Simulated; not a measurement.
# NbC (Niobocarbide, Fm-3m): cost and accuracy of phonon frequencies

Which level is worth its cost for the vibrations of NbC (Niobocarbide, Fm-3m)?

Program: an electronic-structure code. Level of theory: DFT PBEsol, scalar-relativistic, plane waves, PAW; PAW set soft_1, in the first sound run; inputs show where later runs differ. Results are calculated unless marked as measured.

Most raw output is cut from this account.

## 1. The starting structure

The structure is cubic, space group Fm-3m (No. 225). The conventional cell has a = 4.469 Å, b = 4.469 Å, c = 4.469 Å, α = 90.00°, β = 90.00°, γ = 90.00°. Nb has 6 C at 2.23 Å nearest. C has 6 Nb at 2.23 Å nearest. Farther neighbours are not listed.

As a file:

```cif
data_structure
_symmetry_space_group_name_H-M 'Fm-3m'
_symmetry_Int_Tables_number 225
_cell_length_a 4.4691
_cell_length_b 4.4691
_cell_length_c 4.4691
_cell_angle_alpha 90.000
_cell_angle_beta 90.000
_cell_angle_gamma 90.000
_cell_volume 89.26
loop_
_atom_site_label
_atom_site_type_symbol
_atom_site_symmetry_multiplicity
_atom_site_Wyckoff_symbol
_atom_site_fract_x
_atom_site_fract_y
_atom_site_fract_z
_atom_site_occupancy
Nb1 Nb 4 a 0.00000 0.00000 0.00000 1
C1 C 4 b 0.50000 0.00000 0.00000 1
```

## 2. Relaxation

Harmonic phonons are second derivatives at a point where the forces vanish, and they are wanted at zero stress, so atoms and cell are relaxed first.

input.yaml

```yaml
crystal:
  lattice:
    - [0.0, 2.23455, 2.23455]
    - [2.23455, 0.0, 2.23455]
    - [2.23455, 2.23455, 0.0]
  atoms:
    - { symbol: Nb, position: [0.0, 0.0, 0.0] }
    - { symbol: C, position: [0.5, 0.5, 0.5] }
kpoints:
  mp_grid: { grid: [16, 16, 16] }
hamiltonian:
  xc: pbesol
  pseudopotentials: { kind: paw, paw: { folder: soft_1 }, xc_functional: pbe }
scf:
  occupations: { method: gaussian, width: 0.1 }
output:
  forces: true
  stress: true
  eigenvalues: true
  write_density: true
  write_potential: true
  elf: true
  volumetric_format: npy
relax:
  adjacent_minimum: "off"
  f_tol: 0.005
  max_steps: 80
  cell: { stress_tol: 0.05 }
```

Command:

```
$ dft run input.yaml --threads 4 --pin off --max-ram 16384MiB --backend cpu --events-out ev --progress --plain --runs-dir out
```

Run time: 5.6 s. Hardware: 4 threads of Arm Neoverse V1, shared host; peak memory 0.35 GiB.

Relaxation path:

```csv
step,energy less that of the first step (eV),largest force component (eV/Å),pressure (GPa),volume (Å³)
1,0.0000,0.0000,-4.03,22.32
2,-0.0030,0.0000,2.20,21.88
3,-0.0039,0.0000,-0.04,22.03
4*,-0.0036,0.0000,-0.06,22.03
5,-0.0037,0.0000,0.00,22.03
6*,-0.0036,0.0000,0.00,22.03
```

Relaxation steps marked * repeat the geometry before them on a plane-wave basis chosen anew for their cell, so energy and pressure can jump there.

Forces are held to the 48 operations that the run works with; a distortion that breaks them can't arise in this run.

```
conventional cell, symmetrised  before  after  change
                         a (Å)   4.469  4.450  -0.4 %
                         b (Å)   4.469  4.450  -0.4 %
                         c (Å)   4.469  4.450  -0.4 %
              volume (Å³/atom)   11.16  11.01  -1.3 %
```

The relaxed structure:

```xyz
2
Lattice="0.0000 2.2249 2.2249 2.2249 0.0000 2.2249 2.2249 2.2249 0.0000" Properties=species:S:1:pos:R:3 pbc="T T T"
Nb    0.0000    0.0000    0.0000
C     2.2249    2.2249    2.2249
```

Numbers from this step:

- pressure: -7.86e-4 GPa
- volume per atom: 11.01 Å³
- gap on the k-mesh: 0 eV

Valence density in the ac plane of the conventional cell at fractional y = 0.000, with atoms of Nb and C within 0.2 Å of it. It is the smooth field of the valence electrons, not physical close to the nuclei.

Values in e/Å³, 14 rows by 14 columns, each cell a mean:
```
5.0 4.5 2.0 0.6 0.6 1.2 1.6 1.6 1.5 0.8 0.5 1.0 3.3 5.0
3.7 2.6 1.0 0.4 0.4 0.8 1.2 1.3 1.0 0.6 0.4 0.6 1.7 3.3
1.2 0.8 0.4 0.3 0.3 0.4 0.6 0.7 0.5 0.4 0.3 0.3 0.6 1.0
0.6 0.5 0.3 0.2 0.3 0.4 0.6 0.7 0.5 0.3 0.2 0.3 0.4 0.5
0.9 0.7 0.5 0.3 0.4 1.0 2.0 2.3 1.5 0.6 0.3 0.4 0.6 0.8
1.6 1.2 0.7 0.5 0.8 2.6 4.5 4.8 3.7 1.5 0.5 0.5 1.0 1.5
1.6 1.6 0.9 0.6 1.2 3.7 5.0 4.7 4.8 2.3 0.7 0.7 1.3 1.6
1.6 1.5 0.8 0.5 1.0 3.3 5.0 5.0 4.5 2.0 0.6 0.6 1.2 1.6
1.3 1.0 0.6 0.4 0.6 1.7 3.3 3.7 2.6 1.0 0.4 0.4 0.8 1.2
0.7 0.5 0.4 0.3 0.3 0.6 1.0 1.2 0.8 0.4 0.3 0.3 0.4 0.6
0.7 0.5 0.3 0.2 0.3 0.4 0.5 0.6 0.5 0.3 0.2 0.3 0.4 0.6
2.3 1.5 0.6 0.3 0.4 0.6 0.8 0.9 0.7 0.5 0.3 0.4 1.0 2.0
4.8 3.7 1.5 0.5 0.5 1.0 1.5 1.6 1.2 0.7 0.5 0.8 2.6 4.5
4.7 4.8 2.3 0.7 0.7 1.3 1.6 1.6 1.6 0.9 0.6 1.2 3.7 5.0
```
Columns run along a (4.4 Å), rows up along c (4.4 Å), edges of the conventional cell, whose origin can differ from the input's. Atoms in or near the plane, at fractional coordinates: Nb at (0.00, 0.00), Nb at (0.50, 0.50), C at (0.50, 0.00), C at (0.00, 0.50).

Electrostatic potential energy in the ac plane of the conventional cell at fractional y = 0.000, with atoms of Nb and C within 0.2 Å of it. With pseudopotentials it is smooth inside the atoms' cores, unlike the true potential.

Values in eV, 14 rows by 14 columns, each cell a mean:
```
-55 -45 -19   7  13  -5 -34 -41 -21   8  12  -5 -33 -52
-37 -26  -5  12  16  11  -5 -10   3  15  15   5 -16 -33
 -7   0  10  16  18  16  13  12  15  17  17  14   5  -5
 11  14  17  18  16  12   7   5   9  14  17  17  15  12
  5  12  17  17  10  -5 -19 -23 -13   4  14  17  15   8
-28 -10  12  14   0 -26 -45 -49 -37 -13   9  15   3 -21
-48 -28   5  11  -7 -37 -55 -56 -49 -23   5  12 -10 -41
-41 -21   8  12  -5 -33 -52 -55 -45 -19   7  13  -5 -34
-10   3  15  15   5 -16 -33 -37 -26  -5  12  16  11  -5
 12  15  17  17  14   5  -5  -7   0  10  16  18  16  13
  5   9  14  17  17  15  12  11  14  17  18  16  12   7
-23 -13   4  14  17  15   8   5  12  17  17  10  -5 -19
-49 -37 -13   9  15   3 -21 -28 -10  12  14   0 -26 -45
-56 -49 -23   5  12 -10 -41 -48 -28   5  11  -7 -37 -55
```
Columns run along a (4.4 Å; values clipped at the 3rd and 97th percentile), rows up along c (4.4 Å), edges of the conventional cell, whose origin can differ from the input's. Atoms in or near the plane, at fractional coordinates: Nb at (0.00, 0.00), Nb at (0.50, 0.50), C at (0.50, 0.00), C at (0.00, 0.50).

ELF in the ac plane of the conventional cell at fractional y = 0.000, with atoms of Nb and C within 0.2 Å of it. It is the smooth field of the valence electrons, not physical close to the nuclei.

Ten even steps from '0' (0.10) to '9' (0.76), each cell a mean:
```
59727942793496
98416999983269
43114677652124
33321122211233
99731477621589
68933898962697
06934952872792
27934965972794
99832699841699
76521244311467
22112333332112
76215899973147
89626976893389
28727920693495
```
Columns run along a (4.4 Å), rows up along c (4.4 Å), edges of the conventional cell, whose origin can differ from the input's. Atoms in or near the plane, at fractional coordinates: Nb at (0.00, 0.00), Nb at (0.50, 0.50), C at (0.50, 0.00), C at (0.00, 0.50).

In this step the volume went from 11.16 to 11.01 Å³/atom.

## 3. Tight relaxation

Phonons need a cell at rest on their own settings, so the relaxation is repeated with tight tolerances on forces and stress on the k mesh and occupations of the first response run.

input.yaml, the sections that differ from step 2:

```yaml
crystal:
  lattice:
    - [0.0, 2.2249334337, 2.2249334337]
    - [2.2249334337, 0.0, 2.2249334337]
    - [2.2249334337, 2.2249334337, 0.0]
  atoms:
    - { symbol: Nb, position: [0.0, 0.0, 0.0] }
    - { symbol: C, position: [0.5, 0.5, 0.5] }
scf:
  occupations: { method: methfessel_paxton, width: 0.2 }
relax:
  adjacent_minimum: "off"
  f_tol: 0.001
  max_steps: 60
  cell: { stress_tol: 0.01 }
# kpoints, hamiltonian, output: as in step 2
```

Run time: 3.1 s. Hardware: 4 threads; peak memory 0.35 GiB; 11 s of CPU time.

Little changed from the start: no atom moved by 0.005 Å and no cell edge by 0.1 %.

This step gave:

| Quantity | Value |
| --- | --- |
| pressure | 0.007209 GPa |

Valence density in the ac plane of the conventional cell at fractional y = 0.000, with atoms of Nb and C within 0.2 Å of it. It is the smooth field of the valence electrons, not physical close to the nuclei.

Values in e/Å³, 14 rows by 14 columns, each cell a mean:
```
5.0 4.5 2.0 0.6 0.6 1.2 1.6 1.6 1.5 0.8 0.5 1.0 3.3 5.0
3.7 2.6 1.0 0.4 0.4 0.8 1.2 1.3 1.0 0.6 0.4 0.6 1.7 3.3
1.2 0.8 0.4 0.3 0.3 0.4 0.6 0.7 0.5 0.4 0.3 0.3 0.6 1.0
0.6 0.5 0.3 0.2 0.3 0.4 0.6 0.7 0.5 0.3 0.2 0.3 0.4 0.5
0.9 0.7 0.5 0.3 0.4 1.0 2.0 2.3 1.5 0.6 0.3 0.4 0.6 0.8
1.6 1.2 0.7 0.5 0.8 2.6 4.5 4.8 3.7 1.5 0.5 0.5 1.0 1.5
1.6 1.6 0.9 0.6 1.2 3.7 5.0 4.7 4.8 2.3 0.7 0.7 1.3 1.6
1.6 1.5 0.8 0.5 1.0 3.3 5.0 5.0 4.5 2.0 0.6 0.6 1.2 1.6
1.3 1.0 0.6 0.4 0.6 1.7 3.3 3.7 2.6 1.0 0.4 0.4 0.8 1.2
0.7 0.5 0.4 0.3 0.3 0.6 1.0 1.2 0.8 0.4 0.3 0.3 0.4 0.6
0.7 0.5 0.3 0.2 0.3 0.4 0.5 0.6 0.5 0.3 0.2 0.3 0.4 0.6
2.3 1.5 0.6 0.3 0.4 0.6 0.8 0.9 0.7 0.5 0.3 0.4 1.0 2.0
4.8 3.7 1.5 0.5 0.5 1.0 1.5 1.6 1.2 0.7 0.5 0.8 2.6 4.5
4.7 4.8 2.3 0.7 0.7 1.3 1.6 1.6 1.6 0.9 0.6 1.2 3.7 5.0
```
Columns run along a (4.4 Å), rows up along c (4.4 Å), edges of the conventional cell, whose origin can differ from the input's. Atoms in or near the plane, at fractional coordinates: Nb at (0.00, 0.00), Nb at (0.50, 0.50), C at (0.50, 0.00), C at (0.00, 0.50).

Electrostatic potential energy in the ac plane of the conventional cell at fractional y = 0.000, with atoms of Nb and C within 0.2 Å of it. With pseudopotentials it is smooth inside the atoms' cores, unlike the true potential.

Ten even steps from '0' (-56 eV) to '9' (18 eV), each cell a mean:
```
01489621489630
23699966899853
67899999999986
99999988899999
89998644589998
36997310258984
03896200048961
14896300148962
68998532369996
99999866789999
88999999999998
45899988999864
02589843699731
00489610389620
```
Columns run along a (4.4 Å; values clipped at the 3rd and 97th percentile), rows up along c (4.4 Å), edges of the conventional cell, whose origin can differ from the input's. Atoms in or near the plane, at fractional coordinates: Nb at (0.00, 0.00), Nb at (0.50, 0.50), C at (0.50, 0.00), C at (0.00, 0.50).

ELF in the ac plane of the conventional cell at fractional y = 0.000, with atoms of Nb and C within 0.2 Å of it. It is the smooth field of the valence electrons, not physical close to the nuclei.

Ten even steps from '0' (0.10) to '9' (0.76), each cell a mean:
```
59727942793496
98416999983269
43114677652124
33321122211233
99731477621589
68933898962697
06934952872792
27934965972794
99832699841699
76521244311467
22112333332112
76215899973147
89626976893389
28727920693495
```
Columns run along a (4.4 Å), rows up along c (4.4 Å), edges of the conventional cell, whose origin can differ from the input's. Atoms in or near the plane, at fractional coordinates: Nb at (0.00, 0.00), Nb at (0.50, 0.50), C at (0.50, 0.00), C at (0.00, 0.50).

The forces vanish by symmetry and the pressure is 0.007 GPa, within the tolerances set. The cell now holds 11.01 Å³/atom.

## 4. Phonons at this level, level PBEsol, PAW; PAW set soft 1

Phonons at the base level, against which the other rungs are read.

input.yaml, the sections that differ from step 3:

```yaml
crystal:
  lattice:
    - [0.0, 2.2248820647, 2.2248820647]
    - [2.2248820647, 0.0, 2.2248820647]
    - [2.2248820647, 2.2248820647, 0.0]
  atoms:
    - { symbol: Nb, position: [0.0, 0.0, 0.0] }
    - { symbol: C, position: [0.5, 0.5, 0.5] }
output:
  eigenvalues: true
phonons:
  method: dfpt
# kpoints, hamiltonian, scf: as in step 3
# relax: removed
```

Run time: 9.4 s. Hardware: 4 threads; peak memory 0.59 GiB; 35 s of CPU time.

Numbers from this step:

- sum-rule residual before enforcement: 1.55e-5 eV/Å²
- point group: m-3m
- highest optical mode at the zone centre (no LO-TO term): 545.1 cm⁻¹
- lowest optical zone-centre mode: 545.1 cm⁻¹

Patterns of degenerate modes are one choice out of their space. Modes at Γ, with each element's share of the kinetic energy:

```csv
mode,frequency (cm⁻¹),symmetry,Nb %,C %
1,0.0,acoustic,89,11
2,0.0,acoustic,89,11
3,0.0,acoustic,89,11
4,545.1,T1u,11,89
5,545.1,T1u,11,89
6,545.1,T1u,11,89
```

Displacements in mode 6 (545.1 cm⁻¹), the largest set to 1:
```
Nb1  0.00  0.00 -0.13
C2   0.00  0.00  1.00
```

Acoustic zeros apart, the lowest mode solved is real, 545 cm⁻¹.

## 5. Relaxation at the next level, level LDA, PAW; PAW set soft 1

LDA is the simplest rung. It overbinds, so a smaller cell is to be expected. The cell is relaxed at this level first, starting from the base cell; the level goes from PBEsol, PAW; PAW set soft_1 to LDA, PAW; PAW set soft_1.

This step: DFT LDA, scalar-relativistic, plane waves, PAW; PAW set soft_1.

input.yaml, the sections that differ from step 4:

```yaml
hamiltonian:
  xc: lda
  pseudopotentials: { kind: paw, paw: { folder: soft_1 }, xc_functional: pbe }
output:
  forces: true
  stress: true
  eigenvalues: true
relax:
  adjacent_minimum: "off"
  f_tol: 0.001
  max_steps: 60
  cell: { stress_tol: 0.01 }
# crystal, kpoints, scf: as in step 4
# phonons: removed
```

Wall time 6.2 s (4 threads); peak memory 0.35 GiB; 22 s of CPU time.

Relaxation path:

```
step  energy less that of the first step (eV)  largest force component (eV/Å)  pressure (GPa)  volume (Å³)
   1                                   0.0000                          0.0000           -4.98        22.03
   2                                  -0.0044                          0.0000            2.67        21.52
   3                                  -0.0057                          0.0000           -0.06        21.70
   4                                  -0.0057                          0.0000            0.00        21.69
  5*                                  -0.0053                          0.0000           -0.02        21.69
   6                                  -0.0053                          0.0000            0.00        21.69
  7*                                  -0.0053                          0.0000            0.00        21.69
```

Relaxation steps marked * repeat the geometry before them on a plane-wave basis chosen anew for their cell, so energy and pressure can jump there.

Forces are held to the 48 operations that the run works with; a distortion that breaks them can't arise in this run.

| conventional cell, symmetrised | before | after | change |
| --- | --- | --- | --- |
| a (Å) | 4.450 | 4.427 | -0.5 % |
| b (Å) | 4.450 | 4.427 | -0.5 % |
| c (Å) | 4.450 | 4.427 | -0.5 % |
| volume (Å³/atom) | 11.01 | 10.84 | -1.5 % |

Final coordinates:

```
Nb C
1.0
     0.00000    2.21346    2.21346
     2.21346    0.00000    2.21346
     2.21346    2.21346    0.00000
Nb C
1 1
Direct
  0.00000 0.00000 0.00000
  0.50000 0.50000 0.50000
```

Numbers from this step:

| Item | Value |
| --- | --- |
| pressure | -5.71e-5 GPa |
| volume per atom | 10.84 Å³ |

The volume is 10.84 Å³/atom, -1.5 % against the base level.

## 6. Phonons at this level, level LDA, PAW; PAW set soft 1

Phonons at this level's own cell.

input.yaml, the sections that differ from step 5:

```yaml
crystal:
  lattice:
    - [0.0, 2.2134613957, 2.2134613957]
    - [2.2134613957, 0.0, 2.2134613957]
    - [2.2134613957, 2.2134613957, 0.0]
  atoms:
    - { symbol: Nb, position: [0.0, 0.0, 0.0] }
    - { symbol: C, position: [0.5, 0.5, 0.5] }
output:
  eigenvalues: true
phonons:
  method: dfpt
# kpoints, hamiltonian, scf: as in step 5
# relax: removed
```

Wall time 9.3 s (4 threads); peak memory 0.58 GiB.

Patterns of degenerate modes are one choice out of their space. Modes at Γ, with each element's share of the kinetic energy:

```csv
mode,frequency (cm⁻¹),symmetry,Nb %,C %
1,0.0,acoustic,89,11
2,0.0,acoustic,89,11
3,0.0,acoustic,89,11
4,554.5,T1u,11,89
5,554.5,T1u,11,89
6,554.5,T1u,11,89
```

The highest optical mode at the zone centre (no LO-TO term) is 554.5 cm⁻¹, +9.4 cm⁻¹ against the base run, at a volume -1.5 % from the base.

## 7. Relaxation at the next level, level PBE, PAW; PAW set soft 1

PBE is the common GGA; it tends to give cells a little large. The cell is relaxed at this level first, starting from the base cell; the level goes from PBEsol, PAW; PAW set soft_1 to PBE, PAW; PAW set soft_1.

This step: DFT PBE, scalar-relativistic, plane waves, PAW; PAW set soft_1.

input.yaml

```yaml
crystal:
  lattice:
    - [0.0, 2.2248820647, 2.2248820647]
    - [2.2248820647, 0.0, 2.2248820647]
    - [2.2248820647, 2.2248820647, 0.0]
  atoms:
    - { symbol: Nb, position: [0.0, 0.0, 0.0] }
    - { symbol: C, position: [0.5, 0.5, 0.5] }
kpoints:
  mp_grid: { grid: [16, 16, 16] }
hamiltonian:
  xc: pbe
  pseudopotentials: { kind: paw, paw: { folder: soft_1 } }
scf:
  occupations: { method: methfessel_paxton, width: 0.2 }
output:
  forces: true
  stress: true
  eigenvalues: true
relax:
  adjacent_minimum: "off"
  f_tol: 0.001
  max_steps: 60
  cell: { stress_tol: 0.01 }
```

Wall time 6.4 s (4 threads); peak memory 0.36 GiB; 23 s of CPU time.

(Part 1 of 2 ends here.)

[Logs are printed without paths, hosts, clocks, repeated set-up lines and the standing remarks that a program may print on its own settings, such as how far it seeks lower states.]

[Hosts, paths, dates, database ids (printed as entryN), source tags and the programs' standing remarks are cut or masked in the printed files.]
